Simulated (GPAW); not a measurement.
# MoSe2 (R3m): the Se K absorption edge, part 2 of 4

Aim: the dependence of the Se K near-edge features of MoSe2 (R3m) on volume.

GPAW 26.7.0; X-ray absorption from dipole matrix elements to empty bands, plane-wave PAW LDA.

So far. Step 2 (The field without a hole): The mesh shows a gap of 0.84 eV, so the hole is first treated in a charged cell, without the excited electron.

## 4. Spectrum with FCH, Se atom 2

The holes are 5.7 Å apart. In GPAW the data set carries the hole's charge, so charge=0 means a charged cell and charge=-1 a neutral one. The excited electron is left out and a uniform background balances the charge. After the field has converged, empty bands are computed with the density fixed and the dipole matrix elements are summed.

The absorber has 3 Mo at 2.49 Å (pyramidal, site symmetry 3m).

File xas.py:

```python
import numpy as np
from ase import Atoms
from ase.parallel import parprint, paropen
from gpaw import GPAW, PW, FermiDirac, Mixer, MixerDif, setup_paths
from gpaw.test import gen
setup_paths.insert(0, '.')
gen('Se', name='fch1s', xcname='LDA', corehole=(1, 0, 1), write_xml=True)
from gpaw.mpi import world
world.barrier()

atoms = Atoms('Mo3Se6',
    cell=[[-4.93800284, -2.85095727, 0],
     [4.93800284, -2.85095727, 0],
     [1.64600095, 0.95031909, 6.464]],
    scaled_positions=[[0.3333, 0, 0.9999],
     [0.99996667, 0.33333333, 0.9999],
     [0.66663333, 0.66666667, 0.9999],
     [0.5833, 0, 0.7499],
     [0.24996667, 0.33333333, 0.7499],
     [0.91663333, 0.66666667, 0.7499],
     [0.74963333, 0, 0.2489],
     [0.4163, 0.33333333, 0.2489],
     [0.08296667, 0.66666667, 0.2489]],
    pbc=True)
atoms.calc = calc = GPAW(legacy_gpaw=True, mode=PW(430, force_complex_dtype=True), xc='LDA', setups={3: 'fch1s'},
    kpts={'size': (4, 4, 3), 'gamma': True}, occupations=FermiDirac(0.02),
    charge=0, mixer=Mixer(0.1, 5, 50), maxiter=150,
    convergence={'density': 0.0001, 'eigenstates': 1e-6}, txt='scf.txt')
energy = atoms.get_potential_energy() + calc.get_reference_energy()
ef = calc.get_fermi_level()
out = dict(energy=energy, fermi=ef, forces=atoms.get_forces().tolist())
parprint(f'all-electron energy {energy:.4f} eV, Fermi level {ef:.4f} eV')
ev = np.array([[calc.get_eigenvalues(k, s) for k in range(len(calc.get_ibz_k_points()))] for s in range(calc.get_number_of_spins())])
out['homo'], out['lumo'], out['counts'] = ev[ev < ef].max(), ev[ev > ef].min(), sorted(set((ev < ef).sum((0, 2)).tolist()))
out['filled'] = (ev[:, 0] < ef).sum(1).tolist()

from ase.units import Ha
from gpaw.xas import dipole_matrix_elements
nb = int(calc.get_number_of_electrons() / 2) + 126
top, nb = nb, nb + 8 + nb // 12
nscf = calc.fixed_density(kpts={'size': (5, 5, 4), 'gamma': True}, nbands=nb,
    convergence={'bands': top, 'eigenstates': 5e-3}, maxiter=60, txt='nscf.txt')
cell = atoms.cell.array
ops = [cell.T @ U.T @ np.linalg.inv(cell.T) for U in nscf.wfs.kd.symmetry.op_scc]
filled = [39]  # bands filled in the ground state, by spin
E = np.arange(-6, 34, 0.1)
fwhm = np.interp(E, [4, 25], [2.33, 3.5])
Y, X, zero, highest = 0, 0, 1e9, 1e9
for spin in range(nscf.get_number_of_spins()):
    wfs = nscf.wfs
    mine = wfs.bd.get_slice()  # this rank's bands
    A = dipole_matrix_elements(wfs.setups[3])
    eps = np.zeros((wfs.kd.nibzkpts, nb))
    d = np.zeros((3, A.shape[1], wfs.kd.nibzkpts, nb), complex)
    for kpt in wfs.kpt_u:
        if kpt.s == spin and 3 in kpt.P_ani:
            eps[kpt.k, mine] = kpt.eps_n * Ha
            d[:, :, kpt.k, mine] = (kpt.weight * wfs.nspins / 2) ** 0.5 * np.inner(A, kpt.P_ani[3])
    world.sum(eps)
    world.sum(d)
    T = np.einsum('amkn,bmkn->abkn', d, d.conj()).real
    T = sum(np.einsum('ai,ijkn,bj->abkn', R, T, R) for R in ops) / len(ops)
    empty = np.ones_like(eps, bool) & (np.arange(nb) >= filled[spin])
    zero, highest = min(zero, eps[empty].min()), min(highest, eps[:, top - 1].min())
    lines = [(eps, T, empty)] if spin == 0 else lines + [(eps, T, empty)]
for eps, T, empty in lines:
    f = np.einsum('aakn->akn', T).reshape(3, -1)
    x = eps.ravel() - zero
    w = np.interp(x, E, fwhm) / 2.35482
    g = np.exp(-0.5 * ((E[:, None] - x) / w) ** 2) / (w * (2 * np.pi) ** 0.5)
    Y = Y + (f * empty.ravel()) @ g.T
    X = X + (f * ~empty.ravel()) @ g.T
out.update(E=E.round(2).tolist(), xas=Y.tolist(), xes=X.tolist(), zero=zero, valid=highest - zero, nk=len(eps), nb=nb)
for i in range(0, len(E), 10):
    parprint(f'{E[i]:7.2f}', *(f'{v:10.3e}' for v in Y[:, i]))
import json
with paropen('out.json', 'w') as f:
    json.dump(out, f)
```

Run with:

```bash
> OMP_NUM_THREADS=1 mpirun -n 4 gpaw python xas.py
```

Numbers of over 12 decimals in the logs are rounded to 6 here.

Output:

```text
Input parameters:
  convergence: {density: 0.0001,
                eigenstates: 1e-06}
  kpts: {gamma: True,
         size: (4, 4, 3)}
  maxiter: 150
  mixer: {backend: pulay,
          beta: 0.1,
          method: separate,
          nmaxold: 5,
          weight: 50}
  mode: {ecut: 430.0,
         force_complex_dtype: True,
         name: pw}
  occupations: {fixmagmom: False,
                name: fermi-dirac,
                width: 0.02}
  setups: {3: fch1s}

Initialize ...

[... PAW data sets ...]

Reference energy: -713481.298405  # eV

Spin-paired calculation

[... convergence settings ...]
Symmetries present (total): 1
  [... symmetry matrices ...]

48 k-points: 4 x 4 x 3 Monkhorst-Pack grid + [1/8,1/8,0.000000]
26 k-points in the irreducible part of the Brillouin zone
       k-points in crystal coordinates                weights
   0:     0.00000000    0.00000000    0.00000000          1/48
   1:     0.00000000    0.00000000    0.33333333          2/48
   2:     0.00000000    0.25000000   -0.33333333          2/48
   3:     0.00000000    0.25000000    0.00000000          2/48
   4:     0.00000000    0.25000000    0.33333333          2/48
   5:     0.00000000    0.50000000    0.00000000          1/48
   6:     0.00000000    0.50000000    0.33333333          2/48
   7:     0.25000000   -0.25000000   -0.33333333          2/48
   8:     0.25000000   -0.25000000    0.00000000          2/48
   9:     0.25000000   -0.25000000    0.33333333          2/48
          ...
  25:     0.50000000    0.50000000    0.33333333          2/48

Wave functions: Plane wave expansion
  Cutoff energy: 430.000 eV
  Number of coefficients (min, max): 3660, 3695
  Pulay-stress correction: 0.000000 eV/Ang^3 (de/decut=0.000000)
  Using FFTW library
  Wavefunction extrapolation:
    Improved wavefunction reuse through dual PAW basis

Occupation numbers: Fermi-Dirac:
  width: 0.0200  # eV

Eigensolver
   Davidson(niter=2)

Densities:
  Coarse grid: 28*28*35 grid
  Fine grid: 56*56*70 grid
  Total Charge: 1.000000

Density mixing:
  Method: separate
  Backend: pulay
  Linear mixing parameter: 0.1
  old densities: 5
  Width of damping distribution: 1.1
  Damping of long wavelength oscillations: 50

[... Hamiltonian set-up ...]
Number of atoms: 9
Number of atomic orbitals: 63
Number of bands in calculation: 51
Number of valence electrons: 78
Bands to converge: occupied

... initialized

Initializing position-dependent things.

Density initialized from atomic densities
Creating initial wave functions:
  51 bands from LCAO basis set

                  Mo

            Moe     Moe

               Se

        Se      Se       Se

Atomic positions and initial magnetic moments

Positions:
   0 Mo     0.000000    0.000000    6.463354    ( 0.0000,  0.0000,  0.0000)
   1 Mo    -1.646001   -2.850957    6.463354    ( 0.0000,  0.0000,  0.0000)
   2 Mo     1.646001   -2.850957    6.463354    ( 0.0000,  0.0000,  0.0000)
   3 Se    -1.646001   -0.950319    4.847354    ( 0.0000,  0.0000,  0.0000)
   4 Se     1.646001   -0.950319    4.847354    ( 0.0000,  0.0000,  0.0000)
   5 Se     0.000000   -3.801276    4.847354    ( 0.0000,  0.0000,  0.0000)
   6 Se    -3.292002   -1.900638    1.608890    ( 0.0000,  0.0000,  0.0000)
   7 Se    -0.000000   -1.900638    1.608890    ( 0.0000,  0.0000,  0.0000)
   8 Se     3.292002   -1.900638    1.608890    ( 0.0000,  0.0000,  0.0000)

Unit cell:
           periodic     x           y           z      points  spacing
  1. axis:    yes   -4.938003   -2.850957    0.000000    28     0.1709
  2. axis:    yes    4.938003   -2.850957    0.000000    28     0.1764
  3. axis:    yes    1.646001    0.950319    6.464000    35     0.1847

  Lengths:   5.701915   5.701915   6.737635
  Angles:   81.891599 106.385149 120.000000

Effective grid spacing dv^(1/3) = 0.1879

iter:   1   -92.633444
iter:   2   -90.077318   -0.93  -1.13
iter:   3   -87.903076   -0.89  -1.21
iter:   4   -87.634540   -1.77  -1.37
iter:   5   -87.414577   -1.60  -1.51
iter:   6   -87.348866   -2.65  -1.78
iter:   7   -87.335916   -3.16  -1.99
iter:   8   -87.330794c  -3.42  -2.36
iter:   9   -87.330406c  -4.25  -2.72
iter:  10   -87.329561c  -4.22  -2.79
iter:  11   -87.329584c  -5.09  -3.13
iter:  12   -87.329531c  -5.27  -3.25
iter:  13   -87.329505c  -5.44  -3.51
iter:  14   -87.329501c  -6.31c -3.84
iter:  15   -87.329501c  -6.51c -3.94
iter:  16   -87.329499c  -7.10c -4.10c

Converged after 16 iterations.

Dipole moment: (0.013413, 0.007744, 0.203389) |e|*Ang

Energy contributions relative to reference atoms: (reference = -713481.298405)

Kinetic:         -4.329731
Potential:      -30.062011
External:        +0.000000
XC:             -51.970446
Entropy (-ST):   -0.000000
Local:           -0.967312
SIC:             +0.000000
--------------------------
Free energy:    -87.329499
Extrapolated:   -87.329499

Showing only first 2 kpts
 Kpt  Band  Eigenvalues  Occupancy
  0    37      7.43041    2.00000
  0    38      7.44861    2.00000
  0    39      8.83724    0.00000
  0    40      8.84472    0.00000

  1    37      7.44320    2.00000
  1    38      7.92109    2.00000
  1    39      8.83850    0.00000
[...]
Fermi level: 8.35523

Gap: 0.916 eV
Transition (v -> c):
  (s=0, k=1, n=38, [0.00, 0.00, 0.33]) -> (s=0, k=0, n=39, [0.00, 0.00, 0.00])
Direct/indirect transitions are different
Direct gap: 0.917 eV
Transition at: (s=0, k=1, n=38, [0.00, 0.00, 0.33])

Forces in eV/Ang:
  0 Mo    0.35420    0.20451   -0.08810
  1 Mo   -0.00173   -0.40647   -0.04314
  2 Mo   -0.35287    0.20175   -0.04314
  3 Se   -0.00022   -0.00013   -0.93457
  4 Se   -0.00017    0.00256   -0.39073
  5 Se    0.00215   -0.00143   -0.39074
  6 Se   -0.01494   -0.00863    0.67154
  7 Se    0.01321   -0.00727    0.62294
  8 Se    0.00031    0.01508    0.62294
Scalar-relativistic atomic LDA calculation for Se (Selenium, Z=34)
Core hole in 1s state (1s occupation: 1.0)
600 radial gridpoints.
|------------------------------------------------|
|------------------------------------------------|
[... the atom generator's iteration count ...]

Energy contributions:
-------------------------
Kinetic:    +1992.176532
XC:           -74.936171
Potential:  -3877.301897
-------------------------
Total:      -1960.061536

state      eigenvalue         ekin         rmax
-----------------------------------------------
1s^1.0 :  -473.814066   594.491378        0.029
2s^2.0 :   -62.777713   119.273514        0.162
2p^6.0 :   -56.419235   117.661311        0.128
3s^2.0 :    -8.945456    28.579454        0.490
3p^6.0 :    -6.765340    26.386029        0.482
3d^10.0:    -2.900021    21.587394        0.429
4s^2.0 :    -1.105925     4.504829        1.414
4p^4.0 :    -0.649487     3.202895        1.619
-----------------------------------------------
(units: Bohr and Hartree)

Generating PAW setup
Kinetic energy of the core from tauc = 1992.701229521997
Cutoffs:
rc(s)=1.600
rc(p)=1.900
rc(d)=1.600
rc(vbar)=1.440
rc(comp)=1.600
rc(nct)=1.900

Kinetic energy of the core states: 1970.355293
Charge: 1.0
Core electrons: 27.0
Valence electrons: 6.0
Pseudo-core charge: 0.688517
Shape function alpha=3.906
Pseudo-electron charge 7.123653
state    eigenvalue         norm
--------------------------------
4s(2) :    -1.105925     1.147115
*s    :    -0.105925
4p(4) :    -0.649487     1.035227
*p    :     0.350513
*d    :     0.000000
--------------------------------

Diagonalizing with gridspacing h=0.050

state   all-electron     PAW
-------------------------------
4s:      -1.105925    -1.106630
4p:      -0.649487    -0.650084
*d:                   -0.134651
*f:                   -0.017877
-------------------------------
all-electron energy -713568.6279 eV, Fermi level 8.3552 eV
[...]
31.00  8.408e-08  8.418e-08  9.420e-08
  32.00  8.273e-08  8.286e-08  9.175e-08
  33.00  8.352e-08  8.355e-08  9.255e-08
```

Elapsed: 2.6 min, on 4 MPI ranks of Arm Neoverse V2, shared host; peak memory 0.51 GiB.

The Se K spectrum, Se atom 2, full core hole (charged cell) (energy from the lowest empty level; intensity scaled to a mean of 1 over the first 20 eV; polarised curves are means over the symmetry-equivalent atoms):

```
E (eV)  isotropic  ε ⊥ c  ε ∥ c
 -2.00       0.05   0.06   0.02
 -1.25       0.25   0.32   0.11
 -0.50       0.78   0.98   0.40
  0.25       1.53   1.84   0.90
  1.00       1.94   2.22   1.38
  1.75       1.73   1.85   1.50
  2.50       1.22   1.21   1.24
  3.25       0.71   0.65   0.81
  4.00       0.36   0.30   0.49
  4.75       0.29   0.20   0.48
  5.50       0.43   0.29   0.73
  6.25       0.66   0.46   1.07
  7.00       0.90   0.67   1.37
  7.75       1.08   0.88   1.49
  8.50       1.15   1.04   1.38
  9.25       1.14   1.16   1.10
 10.00       1.13   1.26   0.87
 10.75       1.14   1.30   0.82
 11.50       1.16   1.29   0.90
 12.25       1.16   1.24   1.01
 13.00       1.13   1.16   1.06
 13.75       1.06   1.06   1.06
 14.50       0.98   0.96   1.03
 15.25       0.91   0.88   0.96
 16.00       0.86   0.85   0.87
 16.75       0.83   0.85   0.80
 17.50       0.85   0.89   0.77
 18.25       0.88   0.94   0.77
 19.00       0.92   0.98   0.79
 19.75       0.92   0.97   0.81
 20.50       0.89   0.93   0.82
 21.25       0.86   0.88   0.83
 22.00       0.85   0.84   0.85
 22.75       0.84   0.83   0.85
 23.50       0.83   0.82   0.84
 24.25       0.83   0.82   0.84
 25.00       0.85   0.83   0.87
 25.75       0.89   0.87   0.92
 26.50       0.93   0.91   0.97
 27.25       0.96   0.94   1.00
 28.00       0.99   0.97   1.03
 28.75       1.00   0.98   1.05
 29.50       1.00   0.97   1.07
 30.25       0.99   0.95   1.06
 31.00       0.97   0.93   1.04
 31.75       0.95   0.92   1.02
```

Main maxima below 30 eV (height): 1.0 eV (1.94), 12.0 eV (1.17), 19.4 eV (0.92) and 29.2 eV (1.01). A K edge sees empty p states; the first features are Se p mixed into the empty d states of the Mo neighbours, and the broad ones above probably into the cations' higher empty bands.

The energy difference (zero at 12672 eV) isn't read as a photon energy: for so heavy an absorber the terms left out (the hole's spin, the functional's error) amount to tens of eV or more.

## 5. Supercell without a hole, the energy reference

The cell changes for the next run, so it gets a reference energy of its own.

The cell differs from the one that the last finished run ended in (a 5.702 → 5.586 Å, b 5.702 → 5.586 Å, c 6.738 → 6.600 Å).

File scf.py:

```python
import numpy as np
from ase import Atoms
from ase.parallel import parprint, paropen
from gpaw import GPAW, PW, FermiDirac, Mixer, MixerDif, setup_paths
from gpaw.test import gen
setup_paths.insert(0, '.')
gen('Se', name='nch1s', xcname='LDA', corehole=(1, 0, 0), write_xml=True)
from gpaw.mpi import world
world.barrier()

atoms = Atoms('Mo3Se6',
    cell=[[-4.83719899, -2.79275814, 0],
     [4.83719899, -2.79275814, 0],
     [1.61239966, 0.93091938, 6.33204461]],
    scaled_positions=[[0.3333, 0, 0.9999],
     [0.99996667, 0.33333333, 0.9999],
     [0.66663333, 0.66666667, 0.9999],
     [0.5833, 0, 0.7499],
     [0.24996667, 0.33333333, 0.7499],
     [0.91663333, 0.66666667, 0.7499],
     [0.74963333, 0, 0.2489],
     [0.4163, 0.33333333, 0.2489],
     [0.08296667, 0.66666667, 0.2489]],
    pbc=True)
atoms.calc = calc = GPAW(legacy_gpaw=True, mode=PW(430, force_complex_dtype=True), xc='LDA', setups={3: 'nch1s'},
    kpts={'size': (4, 4, 3), 'gamma': True}, occupations=FermiDirac(0.02),
    charge=0, mixer=Mixer(0.1, 5, 50), maxiter=150,
    convergence={'density': 0.0001, 'eigenstates': 1e-6}, txt='scf.txt')
energy = atoms.get_potential_energy() + calc.get_reference_energy()
ef = calc.get_fermi_level()
out = dict(energy=energy, fermi=ef, forces=atoms.get_forces().tolist())
parprint(f'all-electron energy {energy:.4f} eV, Fermi level {ef:.4f} eV')
ev = np.array([[calc.get_eigenvalues(k, s) for k in range(len(calc.get_ibz_k_points()))] for s in range(calc.get_number_of_spins())])
out['homo'], out['lumo'], out['counts'] = ev[ev < ef].max(), ev[ev > ef].min(), sorted(set((ev < ef).sum((0, 2)).tolist()))
out['filled'] = (ev[:, 0] < ef).sum(1).tolist()
import json
with paropen('out.json', 'w') as f:
    json.dump(out, f)
```

Run with:

```bash
> OMP_NUM_THREADS=1 mpirun -n 4 gpaw python scf.py
```

Output:

```text
Input parameters:
  convergence: {density: 0.0001,
                eigenstates: 1e-06}
  kpts: {gamma: True,
         size: (4, 4, 3)}
  maxiter: 150
  mixer: {backend: pulay,
          beta: 0.1,
          method: separate,
          nmaxold: 5,
          weight: 50}
  mode: {ecut: 430.0,
         force_complex_dtype: True,
         name: pw}
  occupations: {fixmagmom: False,
                name: fermi-dirac,
[...]
4s(2) :    -0.642093     1.095786
*s    :     0.357907
4p(4) :    -0.244602     1.027373
*p    :     0.755398
*d    :     0.000000
--------------------------------

Diagonalizing with gridspacing h=0.050

state   all-electron     PAW
-------------------------------
4s:      -0.642093    -0.642657
4p:      -0.244602    -0.244988
*d:                    0.040490
*f:                    0.073581
-------------------------------
all-electron energy -726231.0977 eV, Fermi level 9.3583 eV
[key lines of the parts left out:]
Converged after 14 iterations.
Dipole moment: (0.037119, 0.021431, 0.056887) |e|*Ang
Free energy:    -68.616739
Fermi level: 9.35829
```

It took 25 s on 4 MPI ranks; peak memory 0.25 GiB; 99 s of CPU time.

Reference energy: -726231.098 eV with the cores included.

## 6. Spectrum with FCH, Se atom 2

Shorter bonds are expected to push antibonding states and scattering resonances up, and longer ones down; the cell is scaled to test that.

Changed against the first core-hole run: volume scale from 1 to 0.94.

Edit xas.py of step 4 so:

```diff
@@ -11,5 +11,5 @@
 atoms = Atoms('Mo3Se6',
-    cell=[[-4.93800284, -2.85095727, 0],
-     [4.93800284, -2.85095727, 0],
-     [1.64600095, 0.95031909, 6.464]],
+    cell=[[-4.83719899, -2.79275814, 0],
+     [4.83719899, -2.79275814, 0],
+     [1.61239966, 0.93091938, 6.33204461]],
     scaled_positions=[[0.3333, 0, 0.9999],
@@ -38,3 +38,3 @@
 from gpaw.xas import dipole_matrix_elements
-nb = int(calc.get_number_of_electrons() / 2) + 126
+nb = int(calc.get_number_of_electrons() / 2) + 120
 top, nb = nb, nb + 8 + nb // 12
```

Run with:

```bash
> OMP_NUM_THREADS=1 mpirun -n 4 gpaw python xas.py
```

Output:

```text
Input parameters:
  convergence: {density: 0.0001,
                eigenstates: 1e-06}
  kpts: {gamma: True,
         size: (4, 4, 3)}
  maxiter: 150
  mixer: {backend: pulay,
          beta: 0.1,
          method: separate,
          nmaxold: 5,
          weight: 50}
  mode: {ecut: 430.0,
         force_complex_dtype: True,
         name: pw}
  occupations: {fixmagmom: False,
                name: fermi-dirac,
[...]
*p    :     0.350513
*d    :     0.000000
--------------------------------

Diagonalizing with gridspacing h=0.050

state   all-electron     PAW
-------------------------------
4s:      -1.105925    -1.106630
4p:      -0.649487    -0.650084
*d:                   -0.134651
*f:                   -0.017877
-------------------------------
all-electron energy -713569.1199 eV, Fermi level 9.2867 eV
[...]
32.00  8.407e-08  8.416e-08  9.407e-08
  33.00  8.222e-08  8.236e-08  8.994e-08
[key lines of the parts left out:]
Converged after 16 iterations.
Dipole moment: (0.009928, 0.005731, 0.184615) |e|*Ang
Free energy:    -87.821522
Fermi level: 9.28666
```

Wall time 2.3 min (4 MPI ranks); peak memory 0.48 GiB; 9.1 min of CPU time.

```
E (eV)  first run  this run
  -2.0       0.05      0.04
  -1.0       0.38      0.34
   0.0       1.29      1.21
   1.0       1.94      1.90
   2.0       1.58      1.63
   3.0       0.87      0.98
   4.0       0.36      0.44
   5.0       0.32      0.30
   6.0       0.58      0.51
   7.0       0.90      0.84
   8.0       1.12      1.09
   9.0       1.15      1.14
  10.0       1.13      1.10
  11.0       1.15      1.10
  12.0       1.17      1.12
  13.0       1.13      1.12
  14.0       1.03      1.07
  15.0       0.93      0.98
  16.0       0.86      0.91
  17.0       0.83      0.86
  18.0       0.87      0.87
  19.0       0.92      0.92
  20.0       0.91      0.95
  21.0       0.87      0.91
  22.0       0.85      0.86
  23.0       0.83      0.84
  24.0       0.82      0.82
  25.0       0.85      0.82
  26.0       0.90      0.84
  27.0       0.95      0.90
  28.0       0.99      0.94
  29.0       1.00      0.97
  30.0       1.00      1.00
  31.0       0.97      0.99
  32.0       0.95      0.96
```

Against the first run the r.m.s. difference is 5 %. The highest intensity below 24 eV goes from 1.0 eV (1.94) to 1.2 eV (1.92).

The photon energy of the zero moves by +0.12 eV.

(Continued in part 3 of 4.)

[Banner, clock and machine lines of the logs are left out without a mark of their own.]

[Logs are printed without paths, hosts, clocks, repeated set-up lines and the standing remarks that a program may print on its own settings, such as how far it seeks lower states.]

[Hosts, paths, dates, database ids (printed as entryN), source tags and the programs' standing remarks are cut or masked in the printed files.]

[Lists of maxima count a maximum above −3 eV only where it reaches 4 % of the highest in the window and stands out from its surroundings by 2 % of it (1.5 % where it reaches 55 %); shoulders and weaker maxima are passed over, and of the rest the first, up to two pre-edge ones and the few strongest are named.]
